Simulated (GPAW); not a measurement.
# ZnSe (Stilleite): convergence and level of theory in optics, part 2 of 2

Settings are changed, step by step, from a base run on ZnSe (Stilleite).

GPAW 26.7.0; DFT, LDA, plane-wave PAW (GPAW data sets), scalar-relativistic, RPA, optical limit.

So far, electronic dielectric constant ε∞, mean over x, y and z (by symmetry where fewer were run): step 4 (dielectric function, RPA) 7.63.

**7. Long-range kernel, α = 0.5 with scissors of 1.5 eV**

A model kernel that shifts strength to the edge, as excitons do.

This step: DFT, LDA, plane-wave PAW (GPAW data sets), scalar-relativistic, linear-response TDDFT with the long-range kernel, α = 0.5, optical limit (GPAW 26.7.0).

Contents of df.py:

```python
from gpaw.response.df import DielectricFunction

df = DielectricFunction('full.gpw', frequencies={'type': 'nonlinear', 'domega0': 0.03, 'omega2': 8},
                        ecut=50,
                        eta=0.1,
                        nbands=33,
                        eshift=1.5,
                        txt='df.txt')
for direction in ['x']:
    df.get_dielectric_function(xc='LR0.5', direction=direction, filename=f'df_{direction}.csv')
```

On the command line:

```sh
$ OMP_NUM_THREADS=1 python df.py
```

Numbers of over 12 decimals in the logs are rounded to 6 here.

Log:

```text
Using integrator: PointIntegrator
NonLinearFrequencyDescriptor(from 0.000 to 52.646 eV, 472 points)
Nonperiodic BCs:  [False False False]
Using integrator: PointIntegrator
NonLinearFrequencyDescriptor(from 0.000 to 52.646 eV, 472 points)
Nonperiodic BCs:  [False False False]

Calculating chi0 body with:
    Ground state adapter containing:
    Number of spins: 1
    Number of kpoints: 1728
    Number of irreducible kpoints: 72
    Number of completely occupied states: 9
    Number of partially occupied states: 9

    Linear response parametrization:
    q_c: [0.0, 0.0, 0.0]
[...]
Calculating chi0 optical extensions with:
    Ground state adapter containing:
    Number of spins: 1
    Number of kpoints: 1728
    Number of irreducible kpoints: 72
    Number of completely occupied states: 9
    Number of partially occupied states: 9

    Linear response parametrization:
    Number of frequency points: 472
    Planewave cutoff: 50.0
    Number of bands: 33
    Number of planewaves: 27
    Broadening (eta): 0.1
Integrating chi0 head and wings.

Symmetries of q_c:
    Direct symmetries (Uq -> q): 24
    Indirect symmetries (TUq -> q): 24
In total 48 allowed symmetries.

72 groups of equivalent kpoints. 95.833333% reduction.

Integral kind: spectral function wings
```

Wall time 11 s (1 thread of Arm Neoverse V1, shared host); peak memory 0.23 GiB.

Read-outs, printed or worked out from the files:

| Property | Result |
| --- | --- |
| electronic dielectric constant ε∞, mean over x, y and z (by symmetry where fewer were run) | 7.109 |
| main peak of Im epsilon, first axis | 6.637 eV |

The Im ε has structure finer than the step of the table below, so its rows give means over 1 eV, whole bins alone (the curve runs from 0 to 19.9 eV). Peaks (eV: height): base run 1.8: 3.25, 3.1: 6.70, 3.8: 8.68, 5.2: 14.4, 5.8: 12.1, 7.2: 6.87; long-range kernel, α = 0.5 with scissors of 1.5 eV 2.5: 3.61, 3.3: 5.89, 4.5: 13.2, 5.1: 13.5, 6.7: 17.3, 8.5: 5.89.

The runs together. Im ε against photon energy; means over each step:

```csv
photon energy (eV),base run,"long-range kernel, α = 0.5 with scissors of 1.5 eV"
1,0.707,0.0592
2,1.85,0.545
3,4.36,2.50
4,6.73,5.28
5,9.10,10.4
6,7.55,8.82
7,5.80,10.4
8,4.29,4.43
9,2.77,4.44
10,1.99,2.83
11,1.54,1.90
12,1.20,1.55
13,0.948,1.21
14,0.651,0.935
15,0.478,0.718
16,0.421,0.492
17,0.463,0.430
18,0.335,0.427
19,0.399,0.372
```

ε∞ goes from 7.63 to 7.11, at about the same cost with the bands' step included (this step alone took 11 s, against 11 s). Kernel and scissors change together here, so their effects are mixed.

**8. Fewer bands**

Transitions reach only as high as the empty bands summed, and the bands left out also lower the static response.

This step: DFT, LDA, plane-wave PAW (GPAW data sets), scalar-relativistic, RPA, optical limit (GPAW 26.7.0).

Contents of df.py:

```python
from gpaw.response.df import DielectricFunction

df = DielectricFunction('full.gpw', frequencies={'type': 'nonlinear', 'domega0': 0.03, 'omega2': 8},
                        ecut=50,
                        eta=0.1,
                        nbands=17,
                        txt='df.txt')
for direction in ['x']:
    df.get_dielectric_function(xc='RPA', direction=direction, filename=f'df_{direction}.csv')
```

On the command line:

```sh
$ OMP_NUM_THREADS=1 python df.py
```

Log:

```text
Using integrator: PointIntegrator
NonLinearFrequencyDescriptor(from 0.000 to 30.069 eV, 393 points)
Nonperiodic BCs:  [False False False]
Using integrator: PointIntegrator
NonLinearFrequencyDescriptor(from 0.000 to 30.069 eV, 393 points)
Nonperiodic BCs:  [False False False]

Calculating chi0 body with:
    Ground state adapter containing:
    Number of spins: 1
    Number of kpoints: 1728
    Number of irreducible kpoints: 72
    Number of completely occupied states: 9
    Number of partially occupied states: 9

    Linear response parametrization:
    q_c: [0.0, 0.0, 0.0]
[...]
Calculating chi0 optical extensions with:
    Ground state adapter containing:
    Number of spins: 1
    Number of kpoints: 1728
    Number of irreducible kpoints: 72
    Number of completely occupied states: 9
    Number of partially occupied states: 9

    Linear response parametrization:
    Number of frequency points: 393
    Planewave cutoff: 50.0
    Number of bands: 17
    Number of planewaves: 27
    Broadening (eta): 0.1
Integrating chi0 head and wings.

Symmetries of q_c:
    Direct symmetries (Uq -> q): 24
    Indirect symmetries (TUq -> q): 24
In total 48 allowed symmetries.

72 groups of equivalent kpoints. 95.833333% reduction.

Integral kind: spectral function wings
```

It took 6.3 s on 1 thread; peak memory 0.23 GiB.

Read-outs, printed or worked out from the files:

```
electronic dielectric constant ε∞, mean over x, y and z (by symmetry where fewer were run) : 7.574
main peak of Im epsilon, first axis                                                        : 5.240 eV
```

The runs together. Table of Im ε by photon energy; read off at these points:

```csv
photon energy (eV),base run,fewer bands
0.0,0,0
1.0,1.77,1.77
2.0,1.27,1.27
3.0,6.01,6.00
3.8,8.67,8.65
4.0,5.83,5.81
4.5,7.19,7.13
5.0,6.90,6.74
5.2,13.9,13.5
5.8,11.3,11.2
6.0,7.29,7.22
7.0,6.47,6.23
7.2,6.85,6.66
8.0,4.32,4.29
9.0,2.97,3.08
10.0,2.24,2.33
11.0,1.53,1.65
12.0,1.25,1.39
13.0,0.974,-
14.0,0.571,-
15.0,0.525,-
16.0,0.413,-
17.0,0.511,-
18.0,0.356,-
19.0,0.449,-
```

ε∞ goes from 7.63 to 7.57, at about the same cost with the bands' step included (this step alone took 6.3 s, against 11 s).

**9. The ladder**

Times include the step that made the bands; memory is that of the last step alone.

Times are for 1 thread of Arm Neoverse V1, shared host. Results by setting:

```csv
no.,run,"electronic dielectric constant ε∞, mean over x, y and z (by symmetry where fewer were run)",time,memory (GiB)
1,"dielectric function, RPA",7.626,2.9 min,0.23
2,scissors of 0.5 eV,6.887,2.9 min,0.23
3,bootstrap kernel with scissors of 1.5 eV,6.680,2.9 min,0.23
4,"long-range kernel, α = 0.5 with scissors of 1.5 eV",7.109,2.9 min,0.23
5,fewer bands,7.574,2.9 min,0.23
```

**10. What came out**

| Quantity | Value |
| --- | --- |
| electronic dielectric constant ε∞, mean over x, y and z (by symmetry where fewer were run) (RPA) | 7.63 |

**Reading.** ε∞ moves most in “bootstrap kernel with scissors of 1.5 eV” (-12 %), “scissors of 0.5 eV” (-10 %) and “long-range kernel, α = 0.5 with scissors of 1.5 eV” (-7 %). It changes by under 1 % in “fewer bands”. On the mesh the gap is 1.04 eV and the least direct gap 1.04 eV. Across the runs of step 9 the electronic dielectric constant ε∞, mean over x, y and z (by symmetry where fewer were run) runs from 6.68 (bootstrap kernel with scissors of 1.5 eV) to 7.63 (dielectric function, RPA). In the base spectrum excitons and phonon-assisted transitions are missing; LDA gaps are as a rule too small, which pulls the onset down and ε∞ up. Long-range and bootstrap kernels model the attraction of electron and hole only roughly. In this version of GPAW the matrix elements of the optical limit are incomplete, which can lower ε − 1 by up to a tenth where first-row anions or d states rule, and shift it by more in d metals. In the base run the sum runs over mesh points 0.16 Å⁻¹ apart with no interpolation, so peaks are partly noise of the mesh; over so small a direct gap single mesh points weigh heavily, so ε∞, n and their changes from run to run can be far off.

[Machine, clock and banner lines and Python warnings are left out of the logs.]

[Logs are printed without paths, hosts, clocks, repeated set-up lines and the standing remarks that a program may print on its own settings, such as how far it seeks lower states.]

[Hosts, paths, dates, database ids (printed as entryN), source tags and the programs' standing remarks are cut or masked in the printed files.]
